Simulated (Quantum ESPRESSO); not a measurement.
# How volume moves the moments of CuF2, part 2 of 2

Aim: follow moments and order energies of CuF2 with volume.

Quantum ESPRESSO 7.5; PBE with U = 6 eV on Cu d (ortho-atomic projectors); plane waves with GBRV 1.5 PBE potentials, no spin-orbit coupling.

So far, absolute magnetization (μB): step 2 (volume 0.92, ferro ++) 2.11; step 3 (volume 0.92, antiferro +-) 1.93.

## Step 4: Volume 0.92, no spin polarisation

Contents of pw.in:

```
&CONTROL
  calculation = 'scf'
  prefix = 'pwscf'
  outdir = './tmp'
  pseudo_dir = './pseudo'
  disk_io = 'nowf'
  tprnfor = .true.
  tstress = .true.
/
&SYSTEM
  ibrav = 0
  nat = 6
  ntyp = 2
  ecutwfc = 40
  ecutrho = 280
  nbnd = 44
  occupations = 'smearing'
  smearing = 'fd'
  degauss = 0.00367493
/
&ELECTRONS
  conv_thr = 1.2d-08
  electron_maxstep = 150
  mixing_beta = 0.3
/
ATOMIC_SPECIES
Cu     63.5460 cu_pbe_v1.2.uspp.F.UPF
F      18.9984 f_pbe_v1.4.uspp.F.UPF
CELL_PARAMETERS bohr
   6.1019160246    0.0000000000    0.0000000000
   0.0000000000    8.3441863709    0.0000000000
  -5.1220591294    0.0000000000    8.3789839318
ATOMIC_POSITIONS crystal
Cu      0.0000000000    0.0000000000    0.0000000000
Cu      0.0000000000    0.5000000000    0.5000000000
F       0.2560000000    0.3000000000    0.3000000000
F       0.7440000000    0.8000000000    0.2000000000
F       0.7440000000    0.7000000000    0.7000000000
F       0.2560000000    0.2000000000    0.8000000000
K_POINTS automatic
8 8 8 0 0 0
HUBBARD {ortho-atomic}
U Cu-3d 6.0000
```

On the command line:

```sh
OMP_NUM_THREADS=1 mpirun -n 4 pw.x -nk 4 -in pw.in > pw.out
```

What it wrote:

```text
     [... lines left out ...]
Program PWSCF v.7.5 starts
     [... lines left out ...]
     number of atoms/cell      =            6
     [... lines left out ...]
     number of electrons       =        66.00
     number of Kohn-Sham states=           44
     kinetic-energy cutoff     =      40.0000  Ry
     charge density cutoff     =     280.0000  Ry
     scf convergence threshold =      1.2E-08
     [... lines left out ...]
      4 Sym. Ops., with inversion, found ( 2 have fractional translation)
     [... lines left out ...]
     number of k points=   170  Fermi-Dirac smearing, width (Ry)=  0.0037
     [... lines left out ...]
     iteration # 11     ecut=    40.00 Ry     beta= 0.30
     [... lines left out ...]
     Tr[ns(  1)] =   9.27475
     [... lines left out ...]
     Tr[ns(  2)] =   9.27475
     [... lines left out ...]
     the Fermi energy is     7.1482 ev
!    total energy              =   -1001.77233045 Ry
     estimated scf accuracy    <          2.2E-09 Ry
     smearing contrib. (-TS)   =      -0.00161556 Ry
     [... lines left out ...]
     convergence has been achieved in  11 iterations
     [... lines left out ...]
     Total force =     0.035996     Total SCF correction =     0.000012
     [... lines left out ...]
          total   stress  (Ry/bohr**3)                   (kbar)     P=      187.75
     [... lines left out ...]
```

It took 67 s on 4 MPI ranks of Arm Neoverse V2, shared host; peak memory 0.6 GiB.

This step gave:

```yaml
smearing_term_ts: 0.02198 eV
pressure: 18.77 GPa
final_state: non-magnetic (no spin polarisation)
```

## Step 5: Volume 1.08, ferro ++

Changes to pw.in since step 4:

```diff
@@ -15,3 +15,3 @@
   ecutrho = 280
-  nbnd = 44
+  nbnd = 45
   occupations = 'smearing'
@@ -19,2 +19,5 @@
   degauss = 0.00367493
+  nspin = 2
+  starting_magnetization(1) = 0.0526
+  starting_magnetization(2) = 0
 /
@@ -29,5 +32,5 @@
 CELL_PARAMETERS bohr
-   6.1019160246    0.0000000000    0.0000000000
-   0.0000000000    8.3441863709    0.0000000000
-  -5.1220591294    0.0000000000    8.3789839318
+   6.4369213481    0.0000000000    0.0000000000
+   0.0000000000    8.8022960603    0.0000000000
+  -5.4032686820    0.0000000000    8.8390040650
 ATOMIC_POSITIONS crystal
```

What it wrote:

```text
     [... lines left out ...]
Program PWSCF v.7.5 starts
     [... lines left out ...]
     number of atoms/cell      =            6
     [... lines left out ...]
     number of electrons       =        66.00
     number of Kohn-Sham states=           45
     kinetic-energy cutoff     =      40.0000  Ry
     charge density cutoff     =     280.0000  Ry
     scf convergence threshold =      1.2E-08
     [... lines left out ...]
      4 Sym. Ops., with inversion, found ( 2 have fractional translation)
     [... lines left out ...]
     number of k points=   170  Fermi-Dirac smearing, width (Ry)=  0.0037
     [... lines left out ...]
     iteration # 17     ecut=    40.00 Ry     beta= 0.30
     [... lines left out ...]
     Magnetic moment per site  (integrated on atomic sphere of radius R)
     atom   1 (R=0.237)  charge= 16.3493  magn=  0.8320
     atom   2 (R=0.237)  charge= 16.3493  magn=  0.8320
     atom   3 (R=0.237)  charge=  6.4190  magn=  0.0760
     atom   4 (R=0.237)  charge=  6.4190  magn=  0.0760
     atom   5 (R=0.237)  charge=  6.4190  magn=  0.0760
     atom   6 (R=0.237)  charge=  6.4190  magn=  0.0760
     [... lines left out ...]
     Tr[ns(  1)] (up, down, total) =   4.97177  4.13431  9.10608
     [... lines left out ...]
     Tr[ns(  2)] (up, down, total) =   4.97177  4.13431  9.10608
     [... lines left out ...]
     the Fermi energy is     4.8753 ev
!    total energy              =   -1001.93585817 Ry
     estimated scf accuracy    <          4.2E-09 Ry
     smearing contrib. (-TS)   =      -0.00000000 Ry
     [... lines left out ...]
     total magnetization       =     2.00 Bohr mag/cell
     absolute magnetization    =     2.11 Bohr mag/cell
     convergence has been achieved in  17 iterations
     [... lines left out ...]
     Total force =     0.010441     Total SCF correction =     0.000063
     [... lines left out ...]
          total   stress  (Ry/bohr**3)                   (kbar)     P=      -12.36
     [... lines left out ...]
```

Run time: 3.9 min. Hardware: 4 MPI ranks; peak memory 1 GiB; 16 min of CPU time.

Read from the output:

| Quantity | Value |
| --- | --- |
| smearing term TS | 3.20e-13 eV |
| pressure | -1.236 GPa |
| magnetization | 2 μB |
| absolute magnetization | 2.111 μB |
| final state | ferromagnetic |
| largest moment | 0.8320 μB |

## Step 6: All points

The runs not shown differ from these in the moved quantity alone.

States, by row:

```
volume       ferro ++       antiferro +-  no spin polarisation
  0.92  ferromagnetic  antiferromagnetic          non-magnetic
  0.96  ferromagnetic  antiferromagnetic          non-magnetic
     1  ferromagnetic  antiferromagnetic          non-magnetic
  1.04  ferromagnetic  antiferromagnetic          non-magnetic
  1.08  ferromagnetic  antiferromagnetic          non-magnetic
```

Largest site moment against volume:

| volume (factor) | ferro ++ (μB) | antiferro +- (μB) |
| --- | --- | --- |
| 0.9200 | 0.818 | 0.798 |
| 0.9600 | 0.822 | 0.804 |
| 1.0000 | 0.826 | 0.810 |
| 1.0400 | 0.829 | 0.814 |
| 1.0800 | 0.832 | 0.818 |

The energy less that of the parallel start by volume; values in meV a seeded atom:

```csv
volume (factor),antiferro +-,no spin polarisation
0.9200,-24.8,803
0.9600,-22.2,824
1.0000,-19.9,841
1.0400,-18.0,854
1.0800,-16.3,865
```

Table of energy over the lowest by volume; values in meV an atom:

```csv
volume (factor),ferro ++,antiferro +-,no spin polarisation
0.9200,109,100,376
0.9600,57.0,49.7,332
1.0000,25.1,18.4,305
1.0400,8.87,2.87,294
1.0800,5.43,0,294
```

## Step 7: Outcome

```yaml
moment_parallel_start: 0.818 to 0.832 μB
states_met_from_these_starts: antiferromagnetic and ferromagnetic
```

**Reading.** The net moment of the cell goes from 2 to 2 μB. The largest moment of the start antiferro +- lies between 0.798 and 0.818 μB. The start antiferro +- lies under the parallel one at every finished point, by 16.3 to 24.8 meV a seeded atom.

[Logs and program files are shortened in this print: banners, set-up blocks, solver, clock and traceback lines can be left out without a mark of their own.]

[Logs are printed without paths, hosts, clocks, repeated set-up lines and the standing remarks that a program may print on its own settings, such as how far it seeks lower states.]

[Hosts, paths, dates, database ids (printed as entryN), source tags and the programs' standing remarks are cut or masked in the printed files.]

[Where a cell is said to come from a database of computed structures, the database is the Materials Project.]
